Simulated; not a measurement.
# A homologous series of junctions, from (CH2)2 chain with thiolate ends, between Au (111) faces with adatoms, part 4 of 5

Aim: the decay constant of the conductance with molecular length.

The experiment to be reproduced. Decay constants of alkanedithiols on gold were reported as 0.8 ± 0.08, 0.83 ± 0.04 and 0.94 ± 0.06 per Å by different methods (as cited by Venkataraman et al., Nano Lett. (2006), arXiv:cond-mat/0603281).

DFT PBE, plane waves, PAW; relaxation of a junction, electrodes held but for their tips (the session's first sound run).

So far, conductance of the junction (G₀): step 3 (transmission, 82 atoms, molecule alkane C2, thiolate ends …) 0.235; step 6 (88 atoms, molecule alkane C4, thiolate ends, units 4) 0.00121.

### 8. Relaxation of the scattering region, 94 atoms, molecule alkane C6, thiolate ends, units 6

This step: DFT PBE, plane waves, PAW; relaxation of a junction, electrodes held but for their tips.

System of this step: (CH2)6 chain with thiolate ends, between Au (111) faces with adatoms. The cell holds 94 atoms: 74 Au, 2 S, 6 C and 12 H. Its edges and angles: a = 8.825 Å, b = 8.825 Å, c = 33.184 Å, α = 90.0°, β = 90.0°, γ = 60.0°. Electrodes: Au (111) 3x3 face with an adatom; the apex atoms were set 11.904 Å apart; the free molecule is SCCCCCCS. Regions: lower lead, 37 atoms (37 Au); bridge, 20 atoms (2 S, 6 C and 12 H); upper lead, 37 atoms (37 Au). The structure is stacked along c, and the current runs across the ab planes.

The bridge and the electrodes' tips relax, while 72 atoms stay at the lead's spacing, so that the ends still repeat as a lead.

input.yaml

```yaml
crystal:
  lattice:
    - [8.8246926292, 0.0, 0.0]
    - [4.4123463146, 7.6424079975, 0.0]
    - [0.0, 0.0, 33.1838060579]
  atoms:
    - { symbol: Au, position: [0.722222222, 0.722222222, 0.0] }
    - { symbol: Au, position: [0.722222222, 0.055555556, 0.0] }
    - { symbol: Au, position: [0.722222222, 0.388888889, 0.0] }
    - { symbol: Au, position: [0.055555556, 0.722222222, 0.0] }
    - { symbol: Au, position: [0.055555556, 0.055555556, 0.0] }
    - { symbol: Au, position: [0.055555556, 0.388888889, 0.0] }
    - { symbol: Au, position: [0.388888889, 0.722222222, 0.0] }
    - { symbol: Au, position: [0.388888889, 0.055555556, 0.0] }
    - { symbol: Au, position: [0.388888889, 0.388888889, 0.0] }
    - { symbol: Au, position: [0.833333333, 0.833333333, 0.072377988] }
    - { symbol: Au, position: [0.833333333, 0.166666667, 0.072377988] }
    - { symbol: Au, position: [0.833333333, 0.5, 0.072377988] }
    - { symbol: Au, position: [0.166666667, 0.833333333, 0.072377988] }
    - { symbol: Au, position: [0.166666667, 0.166666667, 0.072377988] }
    - { symbol: Au, position: [0.166666667, 0.5, 0.072377988] }
    - { symbol: Au, position: [0.5, 0.833333333, 0.072377988] }
    - { symbol: Au, position: [0.5, 0.166666667, 0.072377988] }
    - { symbol: Au, position: [0.5, 0.5, 0.072377988] }
    - { symbol: Au, position: [0.944444444, 0.944444444, 0.144755976] }
    - { symbol: Au, position: [0.944444444, 0.277777778, 0.144755976] }
    - { symbol: Au, position: [0.944444444, 0.611111111, 0.144755976] }
    - { symbol: Au, position: [0.277777778, 0.944444444, 0.144755976] }
    - { symbol: Au, position: [0.277777778, 0.277777778, 0.144755976] }
    - { symbol: Au, position: [0.277777778, 0.611111111, 0.144755976] }
    - { symbol: Au, position: [0.611111111, 0.944444444, 0.144755976] }
    - { symbol: Au, position: [0.611111111, 0.277777778, 0.144755976] }
    - { symbol: Au, position: [0.611111111, 0.611111111, 0.144755976] }
    - { symbol: Au, position: [0.055555556, 0.055555556, 0.217133964] }
    - { symbol: Au, position: [0.055555556, 0.388888889, 0.217133964] }
    - { symbol: Au, position: [0.055555556, 0.722222222, 0.217133964] }
[... 58 atom lines left out ...]
    - { symbol: Au, position: [0.944444444, 0.611111111, 0.927622012] }
    - { symbol: Au, position: [0.944444444, 0.944444444, 0.927622012] }
    - { symbol: Au, position: [0.944444444, 0.277777778, 0.927622012] }
    - { symbol: Au, position: [0.277777778, 0.611111111, 0.927622012] }
    - { symbol: Au, position: [0.277777778, 0.944444444, 0.927622012] }
    - { symbol: Au, position: [0.277777778, 0.277777778, 0.927622012] }
kpoints:
  mp_grid: { grid: [2, 2, 1] }
scf:
  occupations: { method: fermi_dirac, width: 0.1 }
hamiltonian:
  xc: pbe
relax:
  constraints:
    - { sites: [0, 1, 2, 3, 4, 5, 6, 7, 8, 9, 10, 11, 12, 13, 14, 15, 16, 17, 18, 19, 20, 21, 22, 23, 24, 25, 26, 27, 28, 29, 30, 31, 32, 33, 34, 35, 58, 59, 60, 61, 62, 63, 64, 65, 66, 67, 68, 69, 70, 71, 72, 73, 74, 75, 76, 77, 78, 79, 80, 81, 82, 83, 84, 85, 86, 87, 88, 89, 90, 91, 92, 93] }
  f_tol: 0.05
  max_steps: 35
```

Run with:

```console
$ dft run input.yaml --threads 16 --pin off --max-ram 61440MiB --backend cuda --events-out ev --progress --plain --runs-dir out --max-vram 78GiB
```

Numbers of over 12 decimals in the logs are rounded to 6 here.

Output:

```text
[...]
Crystal: 94 atoms, lattice volume = 2237.979 Å³
Basis set: ecut = 420 eV, 43725 PW (Γ), exchange–correlation on 120×120×450 points (8 copies of the dense FFT grid, shifted against one another)
Bands: 873, of which v1, the nominal top of the filled ones, is band 727 counted from 1 (726 counted from 0)
Symmetry: 1 space group operations
[...]
k-points: 4
[...]
- { symbol: H, position: [0.271447, 0.746396, 0.491655] }
    - { symbol: H, position: [0.372318, 0.517251, 0.497304] }
    - { symbol: H, position: [0.394873, 0.762487, 0.560148] }
    - { symbol: H, position: [0.236993, 0.693322, 0.561245] }
    - { symbol: Au, position: [0.497940, 0.507923, 0.644262] }
    - { symbol: Au, position: [0.277777778, 0.277778, 0.710488048] }
[...]
- { symbol: Au, position: [0.944444, 0.277778, 0.927622012] }
    - { symbol: Au, position: [0.277777778, 0.611111, 0.927622012] }
    - { symbol: Au, position: [0.277778, 0.944444, 0.927622012] }
    - { symbol: Au, position: [0.277777778, 0.277778, 0.927622012] }
```

Run time: 64 s. Hardware: 1 × NVIDIA GB200 with 16 threads of Arm Neoverse V2, shared host; peak memory 1.9 GiB; 3 min of CPU time.

Relaxation path (22 of 27):

```
step  energy less that of the first step (eV)  largest force component (eV/Å)
   1                                   0.0000                          0.6577
   2                                  -0.0912                          1.0106
   3                                  -0.1853                          0.2607
   5                                  -0.2152                          0.0302
   6                                  -0.2152                          0.0301
   7                                  -0.2256                          0.0918
   8                                  -0.2313                          0.0592
  10                                  -0.2395                          0.0644
  11                                  -0.2414                          0.0726
  12                                  -0.2426                          0.1065
  13                                  -0.2439                          0.1037
  15                                  -0.2461                          0.0421
  16                                  -0.2469                          0.0468
  17                                  -0.2476                          0.0541
  18                                  -0.2485                          0.0632
  20                                  -0.2504                          0.0716
  21                                  -0.2511                          0.0731
  22                                  -0.2522                          0.0640
  23                                  -0.2537                          0.0638
  25                                  -0.2550                          0.0797
  26                                  -0.2564                          0.0314
  27                                  -0.2564                          0.0310
```

The atoms that moved most (Å):

| atom | dx | dy | dz | length |
| --- | --- | --- | --- | --- |
| H57 | 0.118 | 1.368 | -0.047 | 1.374 |
| H54 | 0.440 | 1.223 | -0.042 | 1.300 |
| H47 | 1.126 | 0.463 | -0.132 | 1.224 |
| H55 | -0.354 | 1.082 | -0.056 | 1.140 |
| H48 | 1.070 | 0.345 | -0.087 | 1.127 |
| H49 | 0.647 | 0.894 | -0.165 | 1.116 |
| C43 | 0.095 | 0.899 | -0.028 | 0.905 |
| C44 | 0.118 | 0.879 | -0.021 | 0.887 |

The largest force component on a free atom ends at 0.031 eV/Å, under the limit of 0.05. The apex atoms end 11.98 Å apart, and their nearest bridge atoms lie at 2.28 Å (Au–S) and 2.27 Å (Au–S).

### 9. Transmission between the leads, 94 atoms, molecule alkane C6, thiolate ends, units 6

This step: DFT PBE, plane waves, PAW; transmission of a junction between electrodes.

The transmission is computed for this geometry in the same way.

Changes to input.yaml since step 8:

```diff
@@ -44,3 +44,3 @@
 kpoints:
-  mp_grid: { grid: [2, 2, 1] }
+  mp_grid: { grid: [4, 4, 1] }
 scf:
@@ -49,6 +49,7 @@
   xc: pbe
-relax:
-  constraints:
-    - { sites: [0, 1, 2, 3, 4, 5, 6, 7, 8, 9, 10, 11, 12, 13, 14, 15, 16, 17, 18, 19, 20, 21, 22, 23, 24, 25, 26, 27, 28, 29, 30, 31, 32, 33, 34, 35, 58, 59, 60, 61, 62, 63, 64, 65, 66, 67, 68, 69, 70, 71, 72, 73, 74, 75, 76, 77, 78, 79, 80, 81, 82, 83, 84, 85, 86, 87, 88, 89, 90, 91, 92, 93] }
-  f_tol: 0.05
-  max_steps: 35
+output:
+  transmission: { leads: [[85, 0]], e_range: [-0.7, 0.7], de: 0.035, kmesh: [4, 4] }
+  dos: { projected: true, e_range: [-5, 4] }
+  write_potential: true
+  write_density: true
+  volumetric_format: npy
```

Atom lines that are left out differ too.

Output:

```text
[...]
Crystal: 94 atoms, lattice volume = 2237.979 Å³
Basis set: ecut = 420 eV, 43725 PW (Γ)
Bands: 873, of which v1, the nominal top of the filled ones, is band 727 counted from 1 (726 counted from 0)
Symmetry: 1 space group operations
[...]
k-points: 10 of 16 (time reversal used)
[...]
transmission: 450 of 500 steps passed
[...]
SCF converged after 11 iterations
[...]
--- Transmission ---
  basis      : 595 plane waves across, 50 finite elements along
  points     : 10, standing for a mesh of 4 x 4
  on the GPU : 10 of these points
[...]
filled         : 4.7 meV over the level at which it is neutral
    channels       : 7.687500e0 a spin
[...]
junction   : crystal 0 to crystal 0, -0.50 to 30.28 Å
    transmission   : 4.576807e-4 a spin
[...]
resistance     : 1.5978e1 Ω µm² beyond half of each lead's own
```

Wall time 4 min (1 × NVIDIA GB200 with 16 threads); peak memory 19 GiB; 31 min of CPU time.

The conductance is 5.4e-4 G₀; the transmission at the nearest energy alone would give 4.6e-4 G₀, so T(E) varies within the thermal window. The conductance is 0.45 times that of the last run that gave one. This chain holds gauche bonds, so it is not the stretched conformer. The lead's Hamiltonian steps by 22.1 meV, which the program lets pass, though it counts in the error estimate. The largest term of the program's error estimate is 261 %, from the steps of its leads' Hamiltonians or their offsets.

### 10. Relaxing the junction, 100 atoms, molecule alkane C8, thiolate ends, units 8

This step: DFT PBE, plane waves, PAW; relaxation of a junction, electrodes held but for their tips.

System of this step: (CH2)8 chain with thiolate ends, between Au (111) faces with adatoms. The cell holds 100 atoms: 74 Au, 2 S, 8 C and 16 H. Cell: a = 8.825 Å, b = 8.825 Å, c = 34.317 Å, α = 90.0°, β = 90.0°, γ = 60.0°. Electrodes: Au (111) 3x3 face with an adatom; the apex atoms were set 13.037 Å apart; the free molecule is SCCCCCCCCS. Regions: lower lead, 37 atoms (37 Au); bridge, 26 atoms (2 S, 8 C and 16 H); upper lead, 37 atoms (37 Au). The structure is stacked along c, and the current runs across the ab planes.

The bridge and the electrodes' tips relax, while 72 atoms stay at the lead's spacing, so that the ends still repeat as a lead.

input.yaml

```yaml
crystal:
  lattice:
    - [8.8246926292, 0.0, 0.0]
    - [4.4123463146, 7.6424079975, 0.0]
    - [0.0, 0.0, 34.3166391942]
  atoms:
    - { symbol: Au, position: [0.722222222, 0.722222222, 0.0] }
    - { symbol: Au, position: [0.722222222, 0.055555556, 0.0] }
    - { symbol: Au, position: [0.722222222, 0.388888889, 0.0] }
    - { symbol: Au, position: [0.055555556, 0.722222222, 0.0] }
    - { symbol: Au, position: [0.055555556, 0.055555556, 0.0] }
    - { symbol: Au, position: [0.055555556, 0.388888889, 0.0] }
    - { symbol: Au, position: [0.388888889, 0.722222222, 0.0] }
    - { symbol: Au, position: [0.388888889, 0.055555556, 0.0] }
    - { symbol: Au, position: [0.388888889, 0.388888889, 0.0] }
    - { symbol: Au, position: [0.833333333, 0.833333333, 0.069988704] }
    - { symbol: Au, position: [0.833333333, 0.166666667, 0.069988704] }
    - { symbol: Au, position: [0.833333333, 0.5, 0.069988704] }
    - { symbol: Au, position: [0.166666667, 0.833333333, 0.069988704] }
    - { symbol: Au, position: [0.166666667, 0.166666667, 0.069988704] }
    - { symbol: Au, position: [0.166666667, 0.5, 0.069988704] }
    - { symbol: Au, position: [0.5, 0.833333333, 0.069988704] }
    - { symbol: Au, position: [0.5, 0.166666667, 0.069988704] }
    - { symbol: Au, position: [0.5, 0.5, 0.069988704] }
    - { symbol: Au, position: [0.944444444, 0.944444444, 0.139977409] }
    - { symbol: Au, position: [0.944444444, 0.277777778, 0.139977409] }
    - { symbol: Au, position: [0.944444444, 0.611111111, 0.139977409] }
    - { symbol: Au, position: [0.277777778, 0.944444444, 0.139977409] }
    - { symbol: Au, position: [0.277777778, 0.277777778, 0.139977409] }
    - { symbol: Au, position: [0.277777778, 0.611111111, 0.139977409] }
    - { symbol: Au, position: [0.611111111, 0.944444444, 0.139977409] }
    - { symbol: Au, position: [0.611111111, 0.277777778, 0.139977409] }
    - { symbol: Au, position: [0.611111111, 0.611111111, 0.139977409] }
    - { symbol: Au, position: [0.055555556, 0.055555556, 0.209966113] }
    - { symbol: Au, position: [0.055555556, 0.388888889, 0.209966113] }
    - { symbol: Au, position: [0.055555556, 0.722222222, 0.209966113] }
[... 64 atom lines left out ...]
    - { symbol: Au, position: [0.944444444, 0.611111111, 0.930011296] }
    - { symbol: Au, position: [0.944444444, 0.944444444, 0.930011296] }
    - { symbol: Au, position: [0.944444444, 0.277777778, 0.930011296] }
    - { symbol: Au, position: [0.277777778, 0.611111111, 0.930011296] }
    - { symbol: Au, position: [0.277777778, 0.944444444, 0.930011296] }
    - { symbol: Au, position: [0.277777778, 0.277777778, 0.930011296] }
kpoints:
  mp_grid: { grid: [2, 2, 1] }
scf:
  occupations: { method: fermi_dirac, width: 0.1 }
hamiltonian:
  xc: pbe
relax:
  constraints:
    - { sites: [0, 1, 2, 3, 4, 5, 6, 7, 8, 9, 10, 11, 12, 13, 14, 15, 16, 17, 18, 19, 20, 21, 22, 23, 24, 25, 26, 27, 28, 29, 30, 31, 32, 33, 34, 35, 64, 65, 66, 67, 68, 69, 70, 71, 72, 73, 74, 75, 76, 77, 78, 79, 80, 81, 82, 83, 84, 85, 86, 87, 88, 89, 90, 91, 92, 93, 94, 95, 96, 97, 98, 99] }
  f_tol: 0.05
  max_steps: 35
```

Output:

```text
[...]
Crystal: 100 atoms, lattice volume = 2314.379 Å³
Basis set: ecut = 420 eV, 45325 PW (Γ), exchange–correlation on 120×120×480 points (8 copies of the dense FFT grid, shifted against one another)
Bands: 880, of which v1, the nominal top of the filled ones, is band 733 counted from 1 (732 counted from 0)
Symmetry: 1 space group operations
[...]
k-points: 4
[...]
- { symbol: Au, position: [0.277778, 0.944444, 0.720045182] }
    - { symbol: Au, position: [0.611111111, 0.277778, 0.720045182] }
    - { symbol: Au, position: [0.611111111, 0.611111, 0.720045182] }
    - { symbol: Au, position: [0.611111111, 0.944444, 0.720045182] }
    - { symbol: Au, position: [0.944444, 0.277778, 0.720045182] }
[...]
- { symbol: Au, position: [0.944444, 0.277778, 0.930011296] }
    - { symbol: Au, position: [0.277777778, 0.611111, 0.930011296] }
    - { symbol: Au, position: [0.277778, 0.944444, 0.930011296] }
    - { symbol: Au, position: [0.277777778, 0.277778, 0.930011296] }
[key lines of the parts left out:]
SCF converged after 7 iterations
```

It took 29 s on 1 × NVIDIA GB200 with 16 threads; peak memory 1.9 GiB.

Step by step:

```csv
step,energy less that of the first step (eV),largest force component (eV/Å)
1,0.0000,0.5576
2,-0.0953,1.1198
3,-0.2114,0.2407
4,-0.2421,0.1814
5,-0.2749,0.1210
6,-0.3097,0.0921
7,-0.3369,0.0795
8,-0.3546,0.0514
9,-0.3632,0.1081
10,-0.3664,0.1389
11,-0.3684,0.0797
12,-0.3694,0.0496
```

The atoms that moved most (Å):

```
atom     dx     dy     dz  length
 H50  1.186  0.155  0.153   1.206
 H51  1.178  0.170  0.158   1.201
 C40  1.157  0.171  0.150   1.179
 H53  1.109  0.286  0.259   1.174
 H49  1.139  0.184  0.099   1.158
 H52  1.091  0.257  0.171   1.134
 C41  1.087  0.261  0.185   1.133
 C39  1.090  0.081  0.090   1.096
```

The largest force component on a free atom ends at 0.050 eV/Å, under the limit of 0.05. The apex atoms end 13.13 Å apart, and their nearest bridge atoms lie at 2.27 Å (Au–S) and 2.27 Å (Au–S).

(Part 4 of 5 ends here.)

[Logs are printed without paths, hosts, clocks, repeated set-up lines and the standing remarks that a program may print on its own settings, such as how far it seeks lower states.]

[Hosts, paths, dates, database ids (printed as entryN), source tags and the programs' standing remarks are cut or masked in the printed files.]
